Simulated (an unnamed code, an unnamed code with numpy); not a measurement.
# CsO: band edges against volume, part 4 of 4

Wanted: the band edges of CsO over a range of volumes.

unnamed code; DFT LDA, scalar-relativistic, plane waves, PAW.

So far, gap (eV): step 5 (curvature at the band edges, V/V0 1.06) 1.39; step 8 (V/V0 1.03) 1.44; step 11 (V/V0 0.97) 1.55; step 14 (V/V0 0.94) 1.61.

## 16. Band mesh and path, V/V0 0.9

Input file input.yaml:

```yaml
crystal:
  lattice:
    - [-2.0843934703, 3.0958093616, 3.6419912241]
    - [2.0843934703, -3.0958093616, 3.6419912241]
    - [2.0843934703, 3.0958093616, -3.6419912241]
  atoms:
    - { symbol: Cs, position: [0.7487537563, 0.7487537563, 0.0] }
    - { symbol: Cs, position: [0.2512462437, 0.2512462437, 0.0] }
    - { symbol: O, position: [0.6179463859, 0.0, 0.6179463859] }
    - { symbol: O, position: [0.3820536141, 0.0, 0.3820536141] }
kpoints:
  mp_grid: { grid: [8, 8, 8] }
  band_path:
    path:
      - [[0.0, 0.0, 0.0], [0.5, 0.5, -0.5], [0.33188826, 0.66811174, -0.33188826]]
      - [[-0.33188826, 0.33188826, 0.33188826], [0.0, 0.0, 0.0], [0.43063863, -0.43063863, 0.43063863]]
      - [[0.56936137, 0.43063863, -0.43063863], [0.5, 0.5, -0.5]]
      - [[0.0, 0.0, 0.0], [0.0, 0.5, 0.0], [0.25, 0.25, 0.25], [0.5, 0.0, 0.0], [0.0, 0.0, 0.0], [0.0, 0.0, 0.5], [0.25, 0.25, 0.25]]
    npoints: 8
hamiltonian:
  xc: lda
scf:
  occupations: { method: gaussian, width: 0.01 }
  n_extra_bands: 10
output:
  eigenvalues: true
  boltztrap: { nscf_kmesh: [12, 12, 12] }
checkpoint:
  read: start.run
  write: ck
  compress: false
  write_wavefunctions: false
  write_every: 100000
```

Launch:

```bash
dft run input.yaml --threads 4 --pin off --max-ram 8192MiB --backend cpu --events-out ev --progress --plain --runs-dir out
```

Numbers of over 12 decimals in the logs are rounded to 6 here.

The log of the run:

```text
[...]
Crystal: 4 atoms, lattice volume = 94.005 Å³
Basis set: ecut = 420 eV, 1833 PW (Γ)
Bands: 25, of which v1, the nominal top of the filled ones, is band 15 counted from 1 (14 counted from 0)
Symmetry: 8 space group operations
[...]
k-points: 95 of 512
[...]
--- Band table (eV; the first three rows and the last of 95) ---
  k-point 0: bands = [... 11 lower, 3.2376, 3.3560, 6.6040, 7.5576, 9.3938, 9.6651, 10.2630, 11.6782, ... 6 higher]
  k-point 1: bands = [... 11 lower, 3.2630, 3.4937, 6.6156, 7.4528, 9.5349, 10.1903, 10.5449, 11.9244, ... 6 higher]
  k-point 2: bands = [... 11 lower, 3.3799, 3.7204, 6.6419, 7.1501, 9.9539, 10.7248, 11.3542, 11.8793, ... 6 higher]
  k-point 94: bands = [... 11 lower, 3.0997, 3.6650, 6.6994, 6.9269, 9.3307, 11.3608, 11.3934, 11.5252, ... 6 higher]
[key lines of the parts left out:]
SCF converged after 3 iterations
Free energy (F): -12119.771722 eV
Fermi energy:    8.414884 eV
```

The job ended after 7.9 s (4 threads of Arm Neoverse V2, shared host; peak memory 0.54 GiB; 30 s of CPU time).

## 17. Curvature at the band edges, V/V0 0.9

input.yaml, the sections that differ from step 16:

```yaml
kpoints:
  mp_grid: { grid: [8, 8, 8] }
output:
  eigenvalues: true
  eigenstates:
    kpoints:
      - [0.093769976, -0.093769976, 0.093769976]
      - [0.091116044, -0.091116044, 0.096423908]
      - [0.097711683, -0.097711683, 0.097711683]
      - [0.098407103, -0.089132849, 0.089132849]
      - [0.09468057, -0.09468057, 0.098433797]
      - [0.089106155, -0.089106155, 0.092859382]
      - [0.095172307, -0.088614418, 0.092367645]
      - [0.088614418, -0.095172307, 0.098925534]
      [... 151 more points cut here ...]
# crystal, hamiltonian, scf, checkpoint: as in step 16
```

The log of the run:

```text
[...]
Crystal: 4 atoms, lattice volume = 94.005 Å³
Basis set: ecut = 420 eV, 1833 PW (Γ)
Bands: 25, of which v1, the nominal top of the filled ones, is band 15 counted from 1 (14 counted from 0)
Symmetry: 8 space group operations
[...]
k-points: 95 of 512
[...]
--- Band table (eV; the first three rows and the last of 95) ---
  k-point 0: bands = [... 11 lower, 3.2376, 3.3560, 6.6040, 7.5576, 9.3938, 9.6651, 10.2630, 11.6782, ... 6 higher]
  k-point 1: bands = [... 11 lower, 3.2630, 3.4937, 6.6156, 7.4528, 9.5349, 10.1903, 10.5449, 11.9244, ... 6 higher]
  k-point 2: bands = [... 11 lower, 3.3799, 3.7204, 6.6419, 7.1501, 9.9539, 10.7248, 11.3542, 11.8793, ... 6 higher]
  k-point 94: bands = [... 11 lower, 3.0997, 3.6650, 6.6994, 6.9269, 9.3307, 11.3608, 11.3934, 11.5252, ... 6 higher]
[key lines of the parts left out:]
SCF converged after 3 iterations
Free energy (F): -12119.771722 eV
Fermi energy:    8.414884 eV
```

The job ended after 5.2 s (4 threads; peak memory 0.48 GiB; 20 s of CPU time).

Principal masses from central differences at 0.008 and 0.03 1/Å; none where several bands meet, where no mass tensor could be fitted or where the gap at the point is too small for a parabola. Band extrema:

```
      band       point      k1       k2      k3  valleys in the zone  degeneracy  E - E_VBM (eV)  direct gap there (eV)  m1 (m_e)  m2 (m_e)  m3 (m_e)  DOS mass of one valley (m_e)  conductivity mass (m_e)  non-parabolicity (1/eV)
conduction  Γ-Y_0 0.22  0.0938  -0.0938  0.0938                    2           1           1.692                  1.799     0.466      0.49     0.671                         0.535                    0.528                        -
conduction           X    -0.5     -0.5    -0.5                    1           1           1.773                  2.404     0.435     0.761      1.65                         0.817                    0.711                        -
   valence           Γ       0        0       0                    1           1               0                  1.836     0.832      1.21      2.39                          1.34                     1.23                        -
```

At V/V0 = 0.9 the gap is 1.69 eV, from Γ to Γ–Y0 at 0.22, against 1.61 eV (Γ to Γ–Y0 at 0.22) at 0.94.

## 18. Another volume, V/V0 0.85

The next volume of the series.

The cell differs from the one that the last finished run ended in (a 5.215 → 5.113 Å, b 5.215 → 5.113 Å, c 5.215 → 5.113 Å, β 107.2 → 106.9°, γ 91.4 → 91.7°).

Input file input.yaml:

```yaml
crystal:
  lattice:
    - [-2.0470466606, 3.0454673826, 3.5603076695]
    - [2.0470466606, -3.0454673826, 3.5603076695]
    - [2.0470466606, 3.0454673826, -3.5603076695]
  atoms:
    - { symbol: Cs, position: [0.7408617695, 0.7408617695, 0.0] }
    - { symbol: Cs, position: [0.2591382305, 0.2591382305, 0.0] }
    - { symbol: O, position: [0.6140747866, 0.0, 0.6140747866] }
    - { symbol: O, position: [0.3859252134, 0.0, 0.3859252134] }
kpoints:
  mp_grid: { grid: [8, 8, 8] }
hamiltonian:
  xc: lda
scf:
  occupations: { method: gaussian, width: 0.02 }
output:
  forces: true
  stress: true
  eigenvalues: true
relax:
  adjacent_minimum: "off"
  f_tol: 0.001
  max_steps: 60
  cell: { stress_tol: 0.02, fix: [volume] }
```

The log of the run:

```text
[...]
Crystal: 4 atoms, lattice volume = 88.783 Å³
Basis set: ecut = 420 eV, 1743 PW (Γ)
Bands: 19, of which v1, the nominal top of the filled ones, is band 15 counted from 1 (14 counted from 0)
Symmetry: 8 space group operations
[...]
k-points: 95 of 512
[...]
--- Relaxed structure (7 steps of the walk, 6 accepted, 2 SCFs on fresh bases) ---
[...]
cell:  # Å, volume = 88.7829 Å³
    - [-2.022547, 3.044693, 3.604350]
    - [2.022547, -3.044693, 3.604350]
    - [2.022547, 3.044693, -3.604350]
  atoms:
    - { symbol: Cs, position: [0.752610, 0.752610, 0.0] }
    - { symbol: Cs, position: [0.247390, 0.247390, 0.0] }
    - { symbol: O, position: [0.619565, 0.0, 0.619565] }
    - { symbol: O, position: [0.380435, 0.0, 0.380435] }
[key lines of the parts left out:]
SCF converged after 5 iterations
Free energy (F): -12119.728427 eV
Fermi energy:    9.033564 eV
P = ⅓ Tr σ = 2.4959 GPa (24.959 kbar)
```

Elapsed: 21 s, on 4 threads; peak memory 0.47 GiB; 81 s of CPU time.

The relaxation ends with a largest force component of 8.7e-4 eV/Å.

## 19. Band mesh and path, V/V0 0.85

Input file input.yaml:

```yaml
crystal:
  lattice:
    - [-2.0225474373, 3.0446933354, 3.6043499581]
    - [2.0225474373, -3.0446933354, 3.6043499581]
    - [2.0225474373, 3.0446933354, -3.6043499581]
  atoms:
    - { symbol: Cs, position: [0.7526104435, 0.7526104435, 0.0] }
    - { symbol: Cs, position: [0.2473895565, 0.2473895565, 0.0] }
    - { symbol: O, position: [0.6195645242, 0.0, 0.6195645242] }
    - { symbol: O, position: [0.3804354758, 0.0, 0.3804354758] }
kpoints:
  mp_grid: { grid: [8, 8, 8] }
  band_path:
    path:
      - [[0.0, 0.0, 0.0], [0.5, 0.5, -0.5], [0.32871972, 0.67128028, -0.32871972]]
      - [[-0.32871972, 0.32871972, 0.32871972], [0.0, 0.0, 0.0], [0.42839111, -0.42839111, 0.42839111]]
      - [[0.57160889, 0.42839111, -0.42839111], [0.5, 0.5, -0.5]]
      - [[0.0, 0.0, 0.0], [0.0, 0.5, 0.0], [0.25, 0.25, 0.25], [0.5, 0.0, 0.0], [0.0, 0.0, 0.0], [0.0, 0.0, 0.5], [0.25, 0.25, 0.25]]
    npoints: 8
hamiltonian:
  xc: lda
scf:
  occupations: { method: gaussian, width: 0.01 }
  n_extra_bands: 10
output:
  eigenvalues: true
  boltztrap: { nscf_kmesh: [12, 12, 12] }
checkpoint:
  read: start.run
  write: ck
  compress: false
  write_wavefunctions: false
  write_every: 100000
```

The log of the run:

```text
[...]
Crystal: 4 atoms, lattice volume = 88.783 Å³
Basis set: ecut = 420 eV, 1753 PW (Γ)
Bands: 25, of which v1, the nominal top of the filled ones, is band 15 counted from 1 (14 counted from 0)
Symmetry: 8 space group operations
[...]
k-points: 95 of 512
[...]
--- Band table (eV; the first three rows and the last of 95) ---
  k-point 0: bands = [... 11 lower, 3.7472, 3.9629, 7.1274, 8.1611, 10.1620, 10.2846, 10.8853, 12.2889, ... 6 higher]
  k-point 1: bands = [... 11 lower, 3.7748, 4.1180, 7.1313, 8.0460, 10.2768, 10.8974, 11.2018, 12.5668, ... 6 higher]
  k-point 2: bands = [... 11 lower, 3.9074, 4.3435, 7.1492, 7.7098, 10.7530, 11.4115, 12.0493, 12.5682, ... 6 higher]
  k-point 94: bands = [... 11 lower, 3.6653, 4.2293, 7.1474, 7.4574, 9.9060, 11.9653, 12.1189, 12.3105, ... 6 higher]
[key lines of the parts left out:]
SCF converged after 3 iterations
Free energy (F): -12119.728427 eV
Fermi energy:    9.033575 eV
```

Elapsed: 7.7 s, on 4 threads; peak memory 0.53 GiB; 30 s of CPU time.

Electronic bands along the path, in eV, zero at the Fermi level of the run; v1 is the highest filled band, c1 the lowest empty one:

| point | v4 | v3 | v2 | v1 | c1 | c2 | c3 | c4 |
| --- | --- | --- | --- | --- | --- | --- | --- | --- |
| Γ | -5.29 | -5.07 | -1.91 | -0.87 | 1.13 | 1.25 | 1.85 | 3.25 |
| halfway | -5.31 | -4.97 | -1.75 | -1.46 | 1.63 | 2.06 | 2.30 | 4.34 |
| X | -5.37 | -4.80 | -1.89 | -1.58 | 0.87 | 2.93 | 3.08 | 3.28 |
| halfway | -5.06 | -4.83 | -1.89 | -1.65 | 1.43 | 2.94 | 3.46 | 3.49 |
| F2 | -4.74 | -4.70 | -1.81 | -1.80 | 1.81 | 2.90 | 3.90 | 4.48 |
| jump to Σ0 | -4.74 | -4.70 | -1.81 | -1.80 | 1.81 | 2.90 | 3.90 | 4.48 |
| halfway | -4.95 | -4.60 | -1.96 | -1.24 | 2.10 | 2.19 | 2.99 | 4.09 |
| Γ | -5.29 | -5.07 | -1.91 | -0.87 | 1.13 | 1.25 | 1.85 | 3.25 |
| halfway | -5.11 | -4.98 | -1.68 | -1.40 | 1.23 | 2.05 | 3.73 | 3.88 |
| Y0 | -5.28 | -4.83 | -1.88 | -1.58 | 0.92 | 2.64 | 3.32 | 3.61 |
| jump to U0 | -5.28 | -4.83 | -1.88 | -1.58 | 0.92 | 2.64 | 3.32 | 3.61 |
| halfway | -5.34 | -4.81 | -1.89 | -1.58 | 0.88 | 2.83 | 3.15 | 3.39 |
| X | -5.37 | -4.80 | -1.89 | -1.58 | 0.87 | 2.93 | 3.08 | 3.28 |
| jump to Γ | -5.29 | -5.07 | -1.91 | -0.87 | 1.13 | 1.25 | 1.85 | 3.25 |
| halfway | -4.98 | -4.76 | -1.94 | -1.20 | 1.96 | 2.06 | 2.93 | 4.21 |
| R | -4.78 | -4.40 | -2.07 | -1.37 | 2.08 | 2.70 | 4.27 | 4.96 |
| halfway | -4.84 | -4.42 | -2.03 | -1.60 | 2.23 | 2.96 | 3.35 | 3.39 |
| W | -4.91 | -4.44 | -2.07 | -1.76 | 2.51 | 2.56 | 2.71 | 3.41 |
| halfway | -4.91 | -4.76 | -1.80 | -1.74 | 2.02 | 3.18 | 3.19 | 3.71 |
| S | -5.14 | -4.96 | -1.65 | -1.56 | 1.75 | 2.73 | 3.15 | 4.81 |
| halfway | -5.13 | -5.12 | -1.77 | -1.23 | 1.29 | 2.32 | 2.63 | 3.45 |
| Γ | -5.29 | -5.07 | -1.91 | -0.87 | 1.13 | 1.25 | 1.85 | 3.25 |
| halfway | -5.13 | -4.69 | -1.88 | -1.32 | 1.72 | 2.38 | 3.02 | 3.54 |
| T | -4.78 | -4.66 | -2.06 | -1.89 | 1.81 | 2.14 | 2.81 | 3.70 |
| halfway | -4.78 | -4.60 | -2.06 | -1.82 | 2.03 | 2.33 | 3.05 | 3.37 |
| W | -4.91 | -4.44 | -2.07 | -1.76 | 2.51 | 2.56 | 2.71 | 3.41 |

The path shows an indirect gap of 1.74 eV (valence top at Γ, conduction bottom at X). The least direct gap is 1.89 eV.

## 20. Effective masses, V/V0 0.85

input.yaml, the sections that differ from step 19:

```yaml
kpoints:
  mp_grid: { grid: [8, 8, 8] }
output:
  eigenvalues: true
  eigenstates:
    kpoints:
      - [-0.5, -0.5, -0.5]
      - [-0.502575187, -0.497424813, -0.497424813]
      - [-0.496123376, -0.503876624, -0.496123376]
      - [-0.495410799, -0.495410799, -0.504589201]
      - [-0.499079745, -0.500920255, -0.49543788]
      - [-0.50456212, -0.49543788, -0.500920255]
      - [-0.498575877, -0.494934012, -0.501424123]
      - [-0.505065988, -0.501424123, -0.494934012]
      [... 204 more points cut here ...]
# crystal, hamiltonian, scf, checkpoint: as in step 19
```

The log of the run:

```text
[...]
Crystal: 4 atoms, lattice volume = 88.783 Å³
Basis set: ecut = 420 eV, 1753 PW (Γ)
Bands: 25, of which v1, the nominal top of the filled ones, is band 15 counted from 1 (14 counted from 0)
Symmetry: 8 space group operations
[...]
k-points: 95 of 512
[...]
--- Band table (eV; the first three rows and the last of 95) ---
  k-point 0: bands = [... 11 lower, 3.7472, 3.9629, 7.1274, 8.1611, 10.1620, 10.2846, 10.8853, 12.2889, ... 6 higher]
  k-point 1: bands = [... 11 lower, 3.7748, 4.1180, 7.1313, 8.0460, 10.2768, 10.8974, 11.2018, 12.5668, ... 6 higher]
  k-point 2: bands = [... 11 lower, 3.9074, 4.3435, 7.1492, 7.7098, 10.7530, 11.4115, 12.0493, 12.5682, ... 6 higher]
  k-point 94: bands = [... 11 lower, 3.6653, 4.2293, 7.1474, 7.4574, 9.9060, 11.9653, 12.1189, 12.3105, ... 6 higher]
[key lines of the parts left out:]
SCF converged after 3 iterations
Free energy (F): -12119.728427 eV
Fermi energy:    9.033575 eV
```

The job ended after 5.9 s (4 threads; peak memory 0.48 GiB; 23 s of CPU time).

At V/V0 = 0.85 the gap is 1.74 eV, from Γ to X, against 1.69 eV (Γ to Γ–Y0 at 0.22) at 0.9.

## 21. The series

This step: DFT LDA, scalar-relativistic, plane waves, PAW (unnamed code with numpy post-processing).

Series, by row:

```csv
V/V0,pressure (GPa),gap (eV),VBM,CBM,electron conductivity mass (m_e),hole conductivity mass (m_e)
1.06,-3.02,1.391,Γ,Γ-Y_0 0.20,0.654,1.98
1.03,-2.78,1.439,Γ,Γ-Y_0 0.21,0.618,1.6
0.97,-1.8,1.547,Γ,Γ-Y_0 0.22,0.569,1.57
0.94,-1.04,1.607,Γ,Γ-Y_0 0.22,0.549,1.35
0.9,0.27,1.692,Γ,Γ-Y_0 0.22,0.528,1.23
0.85,2.5,1.745,Γ,X,0.675,1.19
```

The gap by pressure:

```csv
pressure (GPa),gap (eV)
-3.02,1.39
-2.78,1.44
-1.80,1.55
-1.04,1.61
0.27,1.69
2.50,1.74
```

## 22. Outcome

| Quantity | Value |
| --- | --- |
| V/V0, first and last | 1.06 and 0.85 |
| pressure (GPa), first and last | -3.02 and 2.5 |
| gap (eV), first and last | 1.391 and 1.745 |
| CBM, first and last | Γ-Y_0 0.20 and X |
| electron conductivity mass (m_e), first and last | 0.654 and 0.675 |
| hole conductivity mass (m_e), first and last | 1.98 and 1.19 |

**Reading.** The conduction-band minimum moves to another point within the series. The gap opens with pressure over the whole range. A real crystal may change phase within this range. Semilocal functionals usually give gaps that are too small, and light masses that are too light along with them. Spin–orbit coupling is left out, which can shift and split bands of the heavier elements. Heavy hole masses rest on level differences of a few meV, which the changing plane-wave count disturbs at this cutoff; they can be off by a quarter.

[Launcher and loader lines and one remark on files are left out of these logs.]

[Logs are printed without paths, hosts, clocks, repeated set-up lines and the standing remarks that a program may print on its own settings, such as how far it seeks lower states.]

[Hosts, paths, dates, database ids (printed as entryN), source tags and the programs' standing remarks are cut or masked in the printed files.]
